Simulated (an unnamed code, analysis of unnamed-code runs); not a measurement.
# TaAlO4 (C2/m), nudged elastic band: V_O hop (2.5 Å) (q = +2)

Wanted: path and barrier of a jump of O in TaAlO4 (C2/m) at charge +2. The case: V_O hop (2.5 Å), in a cell of 48 host atoms with 1 O taken out.

Main program and level: unnamed code; plane-wave PAW DFT, LDA; nudged elastic band between two relaxed defect structures at fixed charge in a uniform background.

Most raw output is cut from this account.

## (1) The starting structure

The cell holds 47 atoms: 8 Ta, 8 Al and 31 O. Its edges and angles: a = 7.420 Å, b = 11.800 Å, c = 12.622 Å, α = 35.2°, β = 95.8°, γ = 78.5°. It derives from TaAlO4 (space group C2/m). Nearest the centre at fractional (0.500, 0.500, 0.500): O30 at 1.26 Å, Ta6 at 1.63 Å, Ta3 at 1.64 Å, O24 at 2.60 Å, O21 at 2.60 Å, O17 at 2.60 Å, O20 at 2.60 Å, Al10 at 2.97 Å. The cell carries charge +2.

The cell's shortest repeat is 7.4 Å.

## (2) Relaxation of the start point, charge +2

A barrier is counted from a minimum, so both ends are relaxed first. Small random displacements break the symmetry of the ideal sites, so that the defect can distort if it gains by it. The charge of +2 is set by the electron count, and a uniform background keeps the cell neutral.

File qp2.start/input.yaml:

```yaml
crystal:
  lattice:
    - [-1.95138911, 3.74990733, 6.0985647]
    - [10.10038375, 0.0, 6.1005977]
    - [12.05177286, 3.74990733, 0.00203299]
  atoms:
    - { symbol: Ta, position: [0.06302152, 0.16895866, 0.43697848] }
    - { symbol: Ta, position: [0.06302152, 0.16895866, 0.93697848] }
    - { symbol: Ta, position: [0.56302152, 0.66895866, 0.43697848] }
    - { symbol: Ta, position: [0.56302152, 0.66895866, 0.93697848] }
    - { symbol: Ta, position: [0.43697848, 0.33104134, 0.06302152] }
    - { symbol: Ta, position: [0.43697848, 0.33104134, 0.56302152] }
    - { symbol: Ta, position: [0.93697848, 0.83104134, 0.06302152] }
    - { symbol: Ta, position: [0.93697848, 0.83104134, 0.56302152] }
[... 35 atom lines left out ...]
    - { symbol: O, position: [0.43976879, 0.70239583, 0.06023121] }
    - { symbol: O, position: [0.43976879, 0.70239583, 0.56023121] }
    - { symbol: O, position: [0.93976879, 0.20239583, 0.06023121] }
    - { symbol: O, position: [0.93976879, 0.20239583, 0.56023121] }
total_charge: 2
basis:
  ecutwfc: 420
  xc_grid: 2
hamiltonian:
  xc: lda
kpoints:
  mp_grid: { grid: [1, 1, 1] }
scf:
  occupations: { method: fixed }
  max_iter: 60
output:
  forces: true
relax:
  f_tol: 0.02
  max_steps: 70
  random_displacement: { amplitude: 0.03, seed: 3757 }
```

Started as:

```sh
$ dft run input.yaml --threads 4 --pin off --max-ram 7536MiB --backend cpu --events-out ev --progress --plain --runs-dir out
```

The job ended after 21 s (4 threads of Arm Neoverse V2, shared host; peak memory 0.66 GiB).

Step by step:

```
step  energy less that of the first step (eV)  largest force component (eV/Å)
   1                                   0.0000                          3.7355
   2                                  -1.8320                          1.8154
   3                                  -2.0544                          1.8355
   4                                  -2.0069                          0.9507
   5                                  -2.4541                          0.4572
   6                                  -2.4913                          0.1485
   7                                  -2.4956                          0.0292
   8                                  -2.4959                          0.0089
```

Relaxation step 4 was tried and not accepted.

The atoms that moved most (Å, from the sites as typed, ahead of the random displacement, the mean shift of all atoms taken out):

```
atom      dx     dy      dz  length
 O30   0.162  0.000  -0.202   0.259
 Ta6  -0.241  0.000  -0.049   0.246
 O37  -0.214  0.000   0.114   0.243
Al10   0.231  0.000  -0.005   0.231
 O34   0.159  0.000  -0.022   0.160
 Ta3   0.010  0.000   0.156   0.157
 O42  -0.044  0.000  -0.145   0.151
 O45  -0.122  0.000  -0.089   0.151
```

Neighbours of O30 at the end:

```
atom  distance (Å)
 Ta3         1.890
Al15         2.023
 Ta6         2.096
 O42         2.685
 O21         2.686
 O24         2.687
 O34         2.806
 O20         2.847
 O17         2.848
```

Numbers from this step:

```yaml
free_energy: -98856.7145 eV
largest_move_from_the_ideal_geometry_of_this_structure_a_common_shift_of_the_far_atoms_taken_out: 0.2671 Å
```

The relaxation gained 2.496 eV and ended with a largest force component of 0.0089 eV/Å.

## (3) Relaxation of the end point, charge +2

The end point is relaxed in the same cell and settings, so that the two energies compare.

File qp2.end/input.yaml:

```yaml
crystal:
  lattice:
    - [-1.95138911, 3.74990733, 6.0985647]
    - [10.10038375, 0.0, 6.1005977]
    - [12.05177286, 3.74990733, 0.00203299]
  atoms:
    - { symbol: Ta, position: [0.06302152, 0.16895866, 0.43697848] }
    - { symbol: Ta, position: [0.06302152, 0.16895866, 0.93697848] }
    - { symbol: Ta, position: [0.56302152, 0.66895866, 0.43697848] }
[... 2 atom lines left out ...]
    - { symbol: Ta, position: [0.43697848, 0.33104134, 0.56302152] }
[... 3 atom lines left out ...]
    - { symbol: Al, position: [0.31007227, 0.51089678, 0.68992773] }
[... 4 atom lines left out ...]
    - { symbol: Al, position: [0.68992773, 0.48910322, 0.31007227] }
[... 1 atom line left out ...]
    - { symbol: O, position: [0.27995597, 0.92200693, 0.22004403] }
[... 2 atom lines left out ...]
    - { symbol: O, position: [0.77995597, 0.42200693, 0.72004403] }
    - { symbol: O, position: [0.22004403, 0.57799307, 0.27995597] }
[... 2 atom lines left out ...]
    - { symbol: O, position: [0.72004403, 0.07799307, 0.77995597] }
[... 5 atom lines left out ...]
    - { symbol: O, position: [0.403509, 0.461323, 0.596491] }
[... 2 atom lines left out ...]
    - { symbol: O, position: [0.30752488, 0.16616639, 0.69247512] }
[... 8 atom lines left out ...]
    - { symbol: O, position: [0.56023121, 0.29760417, 0.43976879] }
[... 2 atom lines left out ...]
    - { symbol: O, position: [0.43976879, 0.70239583, 0.56023121] }
[... 1 atom line left out ...]
    - { symbol: O, position: [0.93976879, 0.20239583, 0.56023121] }
total_charge: 2
basis:
  ecutwfc: 420
  xc_grid: 2
hamiltonian:
  xc: lda
kpoints:
  mp_grid: { grid: [1, 1, 1] }
scf:
  occupations: { method: fixed }
  max_iter: 60
output:
  forces: true
relax:
  f_tol: 0.02
  max_steps: 70
  random_displacement: { amplitude: 0.03, seed: 3757 }
```

Run time: 20 s. Hardware: 4 threads; peak memory 0.66 GiB.

Relaxation path:

```
step  energy less that of the first step (eV)  largest force component (eV/Å)
   1                                   0.0000                          4.1117
   2                                  -2.0849                          1.6121
   3                                  -2.5397                          1.3245
   4                                  -2.6763                          0.7473
   5                                  -2.7105                          0.2362
   6                                  -2.7198                          0.0532
   7                                  -2.7212                          0.0340
   8                                  -2.7215                          0.0135
```

The atoms that moved most (Å, from the sites as typed, ahead of the random displacement, the mean shift of all atoms taken out):

```
atom      dx     dy      dz  length
 O30  -0.164  0.000   0.210   0.266
 Ta3   0.242  0.000   0.049   0.247
 O34   0.213  0.000  -0.115   0.242
Al15  -0.231  0.000   0.004   0.231
 O37  -0.158  0.000   0.021   0.160
 Ta6  -0.009  0.000  -0.157   0.157
 O45   0.045  0.000   0.146   0.153
 O42   0.122  0.000   0.088   0.150
```

Neighbours of O30 at the end:

```
atom  distance (Å)
 Ta6         1.890
Al10         2.023
 Ta3         2.096
 O20         2.686
 O17         2.686
 O45         2.686
 O37         2.806
 O21         2.849
 O24         2.849
```

This step gave:

```yaml
free_energy: -98856.7145 eV
largest_move_from_the_ideal_geometry_of_this_structure_a_common_shift_of_the_far_atoms_taken_out: 0.2739 Å
```

The relaxation gained 2.721 eV and ended with a largest force component of 0.014 eV/Å. The end lies within 1 meV of the start.

## (4) Nudged elastic band, charge +2

5 movable images are laid between the ends on straight lines. Each image feels the true force across the path and a spring force along it. The highest image is set to climb to the top of the path.

This step: plane-wave PAW DFT, LDA; nudged elastic band between two relaxed defect structures at fixed charge in a uniform background.

File qp2.neb/input.yaml:

```yaml
crystal:
  lattice:
    - [-1.95138911, 3.74990733, 6.0985647]
    - [10.10038375, 0.0, 6.1005977]
    - [12.05177286, 3.74990733, 0.00203299]
  atoms:
    - { symbol: Ta, position: [0.06205211, 0.16628793, 0.43869185] }
    - { symbol: Ta, position: [0.07211797, 0.17421767, 0.92847092] }
    - { symbol: Ta, position: [0.57343746, 0.68338329, 0.4271393] }
    - { symbol: Ta, position: [0.56201412, 0.66633183, 0.93864423] }
    - { symbol: Ta, position: [0.44042992, 0.32653088, 0.06969749] }
    - { symbol: Ta, position: [0.44379038, 0.31546979, 0.55693361] }
    - { symbol: Ta, position: [0.93259414, 0.83125382, 0.06811855] }
    - { symbol: Ta, position: [0.93090164, 0.83607308, 0.56015473] }
    - { symbol: Al, position: [0.29884557, 0.51699293, 0.18063948] }
    - { symbol: Al, position: [0.30025002, 0.51915573, 0.70033693] }
    - { symbol: Al, position: [0.8165059, 0.01841058, 0.18405706] }
    - { symbol: Al, position: [0.82007875, -0.00422572, 0.70185711] }
    - { symbol: Al, position: [0.18758716, 0.99154448, 0.30713969] }
    - { symbol: Al, position: [0.1883513, 0.98703616, 0.81239403] }
    - { symbol: Al, position: [0.69089609, 0.49045688, 0.30982067] }
    - { symbol: Al, position: [0.69346388, 0.48569548, 0.8130048] }
    - { symbol: O, position: [0.28567882, 0.92104663, 0.21577376] }
    - { symbol: O, position: [0.27869883, 0.92151625, 0.72200768] }
    - { symbol: O, position: [0.7794149, 0.42135426, 0.22128524] }
    - { symbol: O, position: [0.78483793, 0.42191286, 0.71488888] }
    - { symbol: O, position: [0.21679063, 0.58121491, 0.27906628] }
    - { symbol: O, position: [0.21163967, 0.57408213, 0.78894837] }
    - { symbol: O, position: [0.72438659, 0.0820243, 0.27620816] }
    - { symbol: O, position: [0.72168114, 0.07634891, 0.78390574] }
    - { symbol: O, position: [0.40414404, 0.46006291, 0.09842704] }
    - { symbol: O, position: [0.90942441, 0.96966681, 0.09117762] }
    - { symbol: O, position: [0.90227958, 0.96195093, 0.59654152] }
    - { symbol: O, position: [0.09934252, 0.03208518, 0.40875173] }
    - { symbol: O, position: [0.09655899, 0.03761218, 0.90416134] }
    - { symbol: O, position: [0.57539482, 0.52462059, 0.42526197] }
    - { symbol: O, position: [0.59184258, 0.53957983, 0.90126058] }
    - { symbol: O, position: [0.32164778, 0.15010104, 0.2041837] }
    - { symbol: O, position: [0.30769372, 0.16499473, 0.69306534] }
    - { symbol: O, position: [0.79960885, 0.66977017, 0.20110894] }
    - { symbol: O, position: [0.79641099, 0.67534634, 0.67894445] }
    - { symbol: O, position: [0.18726038, 0.33546075, 0.30775085] }
    - { symbol: O, position: [0.20932326, 0.33497668, 0.79128436] }
    - { symbol: O, position: [0.70316326, 0.84009307, 0.29730034] }
    - { symbol: O, position: [0.69297724, 0.82974788, 0.81344236] }
    - { symbol: O, position: [0.06421372, 0.79596155, 0.44075639] }
    - { symbol: O, position: [0.05817736, 0.79614133, 0.94254672] }
    - { symbol: O, position: [0.55224394, 0.28105315, 0.44844716] }
    - { symbol: O, position: [0.5598288, 0.30035298, 0.93636851] }
    - { symbol: O, position: [0.43925338, 0.69449789, 0.06992257] }
    - { symbol: O, position: [0.43880107, 0.68800371, 0.56178992] }
    - { symbol: O, position: [0.94497007, 0.20646772, 0.0556172] }
    - { symbol: O, position: [0.93078844, 0.20296557, 0.56145778] }
total_charge: 2
basis:
  ecutwfc: 420
  xc_grid: 2
hamiltonian:
  xc: lda
kpoints:
  mp_grid: { grid: [1, 1, 1] }
scf:
  occupations: { method: fixed }
  max_iter: 60
output:
  forces: true
neb:
  images: 5
  f_tol: 0.05
  climbing: true
  initial_path: linear
  max_iterations: 45
  order_check: false
  final_atoms:
    - { symbol: Ta, position: [0.06919649, 0.16272861, 0.44160534] }
    - { symbol: Ta, position: [0.06754662, 0.16742801, 0.9337596] }
    - { symbol: Ta, position: [0.55636469, 0.68336348, 0.44492225] }
[... 2 atom lines left out ...]
    - { symbol: Ta, position: [0.42662444, 0.31536721, 0.57474377] }
[... 3 atom lines left out ...]
    - { symbol: Al, position: [0.30928378, 0.50825984, 0.69205956] }
[... 4 atom lines left out ...]
    - { symbol: Al, position: [0.69982091, 0.47958715, 0.30150305] }
[... 1 atom line left out ...]
    - { symbol: O, position: [0.27848321, 0.92232245, 0.21794962] }
[... 2 atom lines left out ...]
    - { symbol: O, position: [0.78336518, 0.41742527, 0.7227893] }
    - { symbol: O, position: [0.21518897, 0.57654852, 0.2870689] }
[... 2 atom lines left out ...]
    - { symbol: O, position: [0.71429478, 0.07745969, 0.78615588] }
[... 5 atom lines left out ...]
    - { symbol: O, position: [0.42473823, 0.47419506, 0.57653963] }
[... 2 atom lines left out ...]
    - { symbol: O, position: [0.29681854, 0.15877036, 0.70454063] }
[... 8 atom lines left out ...]
    - { symbol: O, position: [0.56123526, 0.31067975, 0.44010248] }
[... 2 atom lines left out ...]
    - { symbol: O, position: [0.44799629, 0.71785866, 0.55335188] }
[... 1 atom line left out ...]
    - { symbol: O, position: [0.93582645, 0.20282531, 0.56103115] }
```

Run time: 2.1 min. Hardware: 4 threads; peak memory 1.9 GiB.

Images along the path:

```
image  path (Å)  energy (eV)      O30: x, y, z (Å)
    0     0.000       0.0000   9.301, 3.752, 6.710
    1     0.405       0.0693   9.519, 3.753, 6.549
    2     0.811       0.1490   9.801, 3.753, 6.339
    3     1.217       0.1888  10.105, 3.754, 6.097
    4     1.623       0.1489  10.409, 3.754, 5.855
    5     2.029       0.0691  10.691, 3.754, 5.645
    6     2.435       0.0001  10.909, 3.755, 5.484
```

This step gave:

```yaml
free_energy: -98856.5257 eV
barrier_forward: 0.1888 eV
barrier_backward: 0.1888 eV
end_less_start: 5.66e-5 eV
hop_length: 2.022 Å
```

Track of the atom that was set to move:

```
image  x (Å)  y (Å)  z (Å)  nearest neighbour  distance (Å)
    0  9.301  3.752   6.71                 Ta          1.89
    1  9.519  3.753  6.549                 Ta         1.872
    2  9.801  3.753  6.339                 Ta         1.859
    3  10.11  3.754  6.097                 Ta         1.869
    4  10.41  3.754  5.855                 Ta         1.859
    5  10.69  3.754  5.645                 Ta         1.872
    6  10.91  3.755  5.484                 Ta          1.89
```

The band met its tolerance of 0.05 eV/Å after 6 iterations, with image 3 on top (the start counts as 0). O30, which moves farthest between the ends, has 2 Ta at 1.89 to 2.10 Å and 1 Al at 2.02 Å nearest at the start and 2 Ta at 1.87 Å at the top.

## (5) Band with another choice: the other initial path

Another first guess tests whether the band finds the same path.

This step: plane-wave PAW DFT, LDA; nudged elastic band between two relaxed defect structures at fixed charge in a uniform background.

qp2.try0/input.yaml, as its differences from qp2.neb/input.yaml of step 4:

```diff
@@ -70,4 +70,4 @@
   climbing: true
-  initial_path: linear
-  max_iterations: 45
+  initial_path: idpp
+  max_iterations: 30
   order_check: false
```

Run time: 2.4 min. Hardware: 4 threads; peak memory 1.9 GiB; 6.3 min of CPU time.

The change under test: the other initial path; step limits can differ too, as the input shows.

The path, image by image:

```
image  path (Å)  energy (eV)      O30: x, y, z (Å)
    0     0.000       0.0000   9.301, 3.752, 6.710
    1     0.407       0.0690   9.519, 3.754, 6.549
    2     0.814       0.1482   9.800, 3.755, 6.339
    3     1.221       0.1881  10.104, 3.756, 6.098
    4     1.630       0.1484  10.409, 3.755, 5.855
    5     2.038       0.0689  10.691, 3.755, 5.645
    6     2.447       0.0001  10.909, 3.755, 5.484
```

This step gave:

* free energy: -98856.5264 eV
* barrier forward: 0.1881 eV
* barrier backward: 0.1880 eV
* end less start: 5.66e-5 eV
* hop length: 2.022 Å

Track of the atom that was set to move:

```
image  x (Å)  y (Å)  z (Å)  nearest neighbour  distance (Å)
    0  9.301  3.752   6.71                 Ta          1.89
    1  9.519  3.754  6.549                 Ta         1.872
    2    9.8  3.755  6.339                 Ta         1.859
    3   10.1  3.756  6.098                 Ta         1.869
    4  10.41  3.755  5.855                 Ta         1.859
    5  10.69  3.755  5.645                 Ta         1.872
    6  10.91  3.755  5.484                 Ta          1.89
```

This gives 0.188 eV against the band's 0.189 eV, in 7 iterations against 6.

## (6) Summary of results

```yaml
barrier_forward: 0.19 eV
barrier_backward: 0.19 eV
end_less_start: 0.00 eV
hop_length: 2.02 Å
band_iterations_as_the_log_counts_them: 6
```

What this shows: The top of the band lies 0.19 eV above the start and 0.19 eV above the end, which are alike in energy and neighbours. With an assumed prefactor of 1e13 per second it gives one hop a second along this one path at about 70 K; whether such hops link up through the crystal wasn't checked. The order of the top as a saddle was not checked for all atoms, so a bent path could be lower. No image-charge correction is applied; it largely cancels along a path if the charge stays localised alike. Keep in mind: sampling at the zone centre alone can move energies of charged and open-shell states by tenths of an eV or more in cells of this size; periodic copies of the defect are only 7.4 Å apart; spin–orbit coupling, which can matter with heavy atoms, is left out.

[Logs are printed without paths, hosts, clocks, repeated set-up lines and the standing remarks that a program may print on its own settings, such as how far it seeks lower states.]

[Hosts, paths, dates, database ids (printed as entryN), source tags and the programs' standing remarks are cut or masked in the printed files.]
